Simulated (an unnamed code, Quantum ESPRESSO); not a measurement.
# CeZn (Pm-3m): what goes wrong in a phonon run

What do faulty inputs do to a phonon run on CeZn (Pm-3m)?

Main program and level: Quantum ESPRESSO 7.5; DFT PBEsol, scalar-relativistic, plane waves, PseudoDojo norm-conserving, 4f in core pseudopotentials.

## 1. Set-up

The structure is cubic, space group Pm-3m (No. 221). Conventional cell: a = 3.680 Å, b = 3.680 Å, c = 3.680 Å, α = 90.00°, β = 90.00°, γ = 90.00°. Nearest to Ce lie 8 Zn at 3.19 Å. Nearest to Zn lie 8 Ce at 3.19 Å. Farther neighbours are not listed.

Coordinates:

```
Ce Zn
1.0
     3.67962    0.00000    0.00000
     0.00000    3.67962    0.00000
     0.00000    0.00000    3.67962
Ce Zn
1 1
Direct
  0.50000 0.50000 0.50000
  0.00000 0.00000 0.00000
```

## 2. Ground state

The response is built on this ground state, so it is converged far tighter than an energy would need. Occupations are smeared.

Input file scf.in:

```
&CONTROL
  calculation = 'scf'
  prefix      = 'x'
  outdir      = './tmp'
  pseudo_dir  = './pseudo'
  tprnfor     = .true.
  tstress     = .true.
/
&SYSTEM
  ibrav       = 1
  celldm(1)   = 6.95346818
  nat         = 2
  ntyp        = 2
  ecutwfc     = 76.0
  input_dft   = 'pbesol'
  occupations = 'smearing'
  smearing    = 'mv'
  degauss     = 0.02
/
&ELECTRONS
  conv_thr         = 1.0d-12
  mixing_beta      = 0.7
  electron_maxstep = 100
/
ATOMIC_SPECIES
 Ce    140.1160  Ce.upf
 Zn     65.3800  Zn.upf
ATOMIC_POSITIONS crystal
 Ce     0.500000000   0.500000000   0.500000000
 Zn     0.000000000   0.000000000   0.000000000
K_POINTS automatic
 8 8 8 0 0 0
```

Started as:

```sh
> OMP_NUM_THREADS=1 mpirun -n 4 pw.x -nk 4 -in scf.in > scf.out
```

Log:

```text
[banners, grids, parts of the stress and lines that vanish by symmetry left out]
Program PWSCF v.7.5
     IMPORTANT: XC functional enforced from input :
     Exchange-correlation= PBESOL
                           (   1   4  10   8   0   0   0)
[...]
kinetic-energy cutoff     =      76.0000  Ry
     charge density cutoff     =     304.0000  Ry
     scf convergence threshold =      1.0E-12
[...]
Exchange-correlation= PBESOL
                           (   1   4  10   8   0   0   0)
[...]
48 Sym. Ops., with inversion, found
[...]
number of k points=    35  Marzari-Vanderbilt smearing, width (Ry)=  0.0200
[...]
End of self-consistent calculation
[...]
the Fermi energy is    12.4136 ev
!    total energy              =    -489.21722746 Ry
[...]
convergence has been achieved in  12 iterations
[...]
atom    1 type  1   force =     0.00000000    0.00000000    0.00000000
     atom    2 type  2   force =     0.00000000    0.00000000    0.00000000
     Total force =     0.000000     Total SCF correction =     0.000000
[...]
total   stress  (Ry/bohr**3)                   (kbar)     P=       -0.94
[...]
XML data file, charge density, pseudopotentials, collected wavefunctions

   JOB DONE.
```

Wall time 13 s (4 MPI ranks of Arm Neoverse V1, shared host).

This step gave:

* volume per atom: 24.91 Å³
* pressure: -0.09400 GPa
* gap on the k-mesh: 0 eV

The cell stands at -0.094 GPa, close enough for phonons.

## 3. Zone-centre response

At q = 0 one unit cell holds all displacements; symmetry groups them into irreducible representations that are solved one by one. With smeared occupations no response to a homogeneous field can be asked.

Input file ph.in:

```
phonons
&INPUTPH
  prefix       = 'x'
  outdir       = './tmp'
  fildyn       = 'g.dyn'
  tr2_ph       = 1.0d-18
  alpha_mix(1) = 0.4
  nmix_ph      = 8
/
0.000000000 0.000000000 0.000000000
```

Started as:

```sh
> OMP_NUM_THREADS=1 mpirun -n 4 ph.x -nk 4 -in ph.in > ph.out
```

Log:

```text
[banners, grids, parts of the stress and lines that vanish by symmetry left out]
[banner, memory and clock lines left out]
Program PHONON v.7.5

     ./tmp/x.save/

     IMPORTANT: XC functional enforced from input :
     Exchange-correlation= PBESOL
                           (   1   4  10   8   0   0   0)
     Any further DFT definition will be discarded
     Please, verify this is what you really want

     G-vector sticks info

     Reading collected, re-writing distributed wavefunctions in ./tmp/

     Number and degeneracy of irreps per q-point
       N         xq(1)         xq(2)         xq(3)   N irreps
       1   0.000000000   0.000000000   0.000000000       2
        3   3

     Calculation of q =    0.0000000   0.0000000   0.0000000

     phonons

     bravais-lattice index     =            1
     lattice parameter (alat)  =       6.9535  a.u.
     unit-cell volume          =     336.2052 (a.u.)^3
     number of atoms/cell      =            2
     number of atomic types    =            2
     kinetic-energy cut-off    =      76.0000  Ry
     charge density cut-off    =     304.0000  Ry
     convergence threshold     =      1.0E-18
     beta                      =       0.4000
     number of iterations used =            8
     Exchange-correlation= PBESOL
                           (   1   4  10   8   0   0   0)

     celldm(1)=    6.95347  celldm(2)=    0.00000  celldm(3)=    0.00000
     celldm(4)=    0.00000  celldm(5)=    0.00000  celldm(6)=    0.00000

     crystal axes: (cart. coord. in units of alat)
               a(1) = (  1.0000  0.0000  0.0000 )
               a(2) = (  0.0000  1.0000  0.0000 )
               a(3) = (  0.0000  0.0000  1.0000 )

     reciprocal axes: (cart. coord. in units 2 pi/alat)
               b(1) = (  1.0000  0.0000  0.0000 )
               b(2) = (  0.0000  1.0000  0.0000 )
               b(3) = (  0.0000  0.0000  1.0000 )

     Atoms inside the unit cell:

     Cartesian axes

     site n.  atom      mass           positions (alat units)
        1  Ce    140.1160   tau(    1) = (    0.50000    0.50000    0.50000  )
        2  Zn     65.3800   tau(    2) = (    0.00000    0.00000    0.00000  )

     Computing dynamical matrix for
                    q = (   0.0000000   0.0000000   0.0000000 )

     49 Sym.Ops. (with q -> -q+G )

     G cutoff =  372.3204  (  30095 G-vectors)     FFT grid: ( 40, 40, 40)

     number of k points=    35  Marzari-Vanderbilt smearing, width (Ry)=  0.0200
                       cart. coord. in units 2pi/alat
        k(    1) = (   0.0000000   0.0000000   0.0000000), wk =   0.0039062
        k(    2) = (   0.0000000   0.0000000   0.1250000), wk =   0.0234375
        k(    3) = (   0.0000000   0.0000000   0.2500000), wk =   0.0234375
        [... further k-points left out ...]

     PseudoPot. # 1 for Ce read from file:
     ./pseudo/Ce.upf
     Pseudo is Norm-conserving + core correction, Zval = 11.0
     Using radial grid of 1804 points,  7 beta functions with:
                l(1) =   0
                l(2) =   0
                l(3) =   1
                l(4) =   1
                l(5) =   2
                l(6) =   2
                l(7) =   3

     PseudoPot. # 2 for Zn read from file:
     ./pseudo/Zn.upf
     Pseudo is Norm-conserving + core correction, Zval = 20.0
     Using radial grid of 1312 points,  6 beta functions with:
                l(1) =   0
                l(2) =   0
                l(3) =   1
                l(4) =   1
                l(5) =   2
                l(6) =   2

     Mode symmetry, O_h (m-3m)  point group:

     Atomic displacements:
     There are    2 irreducible representations

     Representation     1      3 modes -  To be done

     Representation     2      3 modes -  To be done

     Alpha used in Ewald sum =   2.8000

     Representation #   1 modes #   1   2   3

     Self-consistent Calculation
      thresh= 1.000E-02 alpha_mix =  0.400 |ddv_scf|^2 =  1.666E-05
      thresh= 4.082E-04 alpha_mix =  0.400 |ddv_scf|^2 =  5.256E-07
      thresh= 7.250E-05 alpha_mix =  0.400 |ddv_scf|^2 =  4.449E-08
      thresh= 2.109E-05 alpha_mix =  0.400 |ddv_scf|^2 =  1.575E-09
      thresh= 3.968E-06 alpha_mix =  0.400 |ddv_scf|^2 =  1.827E-11
      thresh= 4.275E-07 alpha_mix =  0.400 |ddv_scf|^2 =  1.638E-12
      thresh= 1.280E-07 alpha_mix =  0.400 |ddv_scf|^2 =  3.553E-14
      thresh= 1.885E-08 alpha_mix =  0.400 |ddv_scf|^2 =  5.573E-16
      thresh= 2.361E-09 alpha_mix =  0.400 |ddv_scf|^2 =  6.098E-17
      thresh= 7.809E-10 alpha_mix =  0.400 |ddv_scf|^2 =  3.140E-19

     End of self-consistent calculation

     Convergence has been achieved

     Representation #   2 modes #   4   5   6

     Self-consistent Calculation
      thresh= 1.000E-02 alpha_mix =  0.400 |ddv_scf|^2 =  5.842E-07
      thresh= 7.643E-05 alpha_mix =  0.400 |ddv_scf|^2 =  2.041E-08
      thresh= 1.429E-05 alpha_mix =  0.400 |ddv_scf|^2 =  1.467E-09
      thresh= 3.830E-06 alpha_mix =  0.400 |ddv_scf|^2 =  5.903E-11
      thresh= 7.683E-07 alpha_mix =  0.400 |ddv_scf|^2 =  8.240E-13
      thresh= 9.077E-08 alpha_mix =  0.400 |ddv_scf|^2 =  6.314E-14
      thresh= 2.513E-08 alpha_mix =  0.400 |ddv_scf|^2 =  1.953E-15
      thresh= 4.420E-09 alpha_mix =  0.400 |ddv_scf|^2 =  2.045E-17
      thresh= 4.522E-10 alpha_mix =  0.400 |ddv_scf|^2 =  2.123E-18
      thresh= 1.457E-10 alpha_mix =  0.400 |ddv_scf|^2 =  4.417E-20

     End of self-consistent calculation

     Convergence has been achieved

     Number of q in the star =    1
     List of q in the star:
          1   0.000000000   0.000000000   0.000000000

     Diagonalizing the dynamical matrix

     q = (    0.000000000   0.000000000   0.000000000 )

 **************************************************************************
     freq (    1) =      -0.757607 [THz] =     -25.271058 [cm-1]
     freq (    2) =      -0.757607 [THz] =     -25.271058 [cm-1]
     freq (    3) =      -0.757607 [THz] =     -25.271058 [cm-1]
     freq (    4) =       3.500702 [THz] =     116.770839 [cm-1]
     freq (    5) =       3.500702 [THz] =     116.770839 [cm-1]
     freq (    6) =       3.500702 [THz] =     116.770839 [cm-1]
 **************************************************************************

     Mode symmetry, O_h (m-3m)  point group:

     freq (   1-   3) =        -25.3  [cm-1]   --> T_1u G_15  G_4- I
     freq (   4-   6) =        116.8  [cm-1]   --> T_1u G_15  G_4- I
```

The job ended after 3.6 min (4 MPI ranks).

This step gave:

```yaml
largest_acoustic_frequency_at_the_zone_centre_before_the_sum_rule: -25.27 cm⁻¹
highest_optical_zone_centre_mode_no_lo_to_term: 116.8 cm⁻¹
lowest_optical_zone_centre_mode: 116.8 cm⁻¹
```

The acoustic modes at Γ come out as far as 25.3 cm⁻¹ from zero, where they should vanish, a sizeable error of basis and grid or of the response kernel of this functional.

## 4. Linear response at Γ: a prefix that no ground state has

It starts from a fresh copy of the ground state of step 2.

Input file ph.in:

```
phonons
&INPUTPH
  prefix       = 'y'
  outdir       = './tmp'
  fildyn       = 'b.dyn'
  tr2_ph       = 1.0d-18
  alpha_mix(1) = 0.4
  nmix_ph      = 8
/
0.000000000 0.000000000 0.000000000
```

Log:

```text
[banner, memory and clock lines left out]
Program PHONON v.7.5

     ./tmp/y.save/
     Message from routine qexsd_readschema :
     xml data file ./tmp/y.save/data-file-schema.xml not found

 %%%%%%%%%%%%%%%%%%%%%%%%%%%%%%%%%%%%%%%%%%%%%%%%%%%%%%%%%%%%%%%%%%%%%%%%%%%%%%
     Error in routine read_xml_file (1):
     fatal error reading xml file
 %%%%%%%%%%%%%%%%%%%%%%%%%%%%%%%%%%%%%%%%%%%%%%%%%%%%%%%%%%%%%%%%%%%%%%%%%%%%%%

     stopping ...
[abort message of the MPI launcher left out]
[abort message of the MPI launcher left out]
```

It took 0.48 s on 4 MPI ranks.

The program refused the input: “Error in routine read_xml_file (1): fatal error reading xml file”.

The fault: a prefix that no ground state has.

prefix and outdir have to be those of the pw.x run.

## 5. Outcome

```json
{
 "A prefix that no ground state has (ph.x)": "refused: Error in routine read_xml_file (1): fatal error reading xml file"
}
```

What this shows: An error message ends the chain for a prefix that no ground state has.

[Host names and launcher messages were left out of these logs when they were recorded.]

[Logs are printed without paths, hosts, clocks, repeated set-up lines and the standing remarks that a program may print on its own settings, such as how far it seeks lower states.]

[Hosts, paths, dates, database ids (printed as entryN), source tags and the programs' standing remarks are cut or masked in the printed files.]
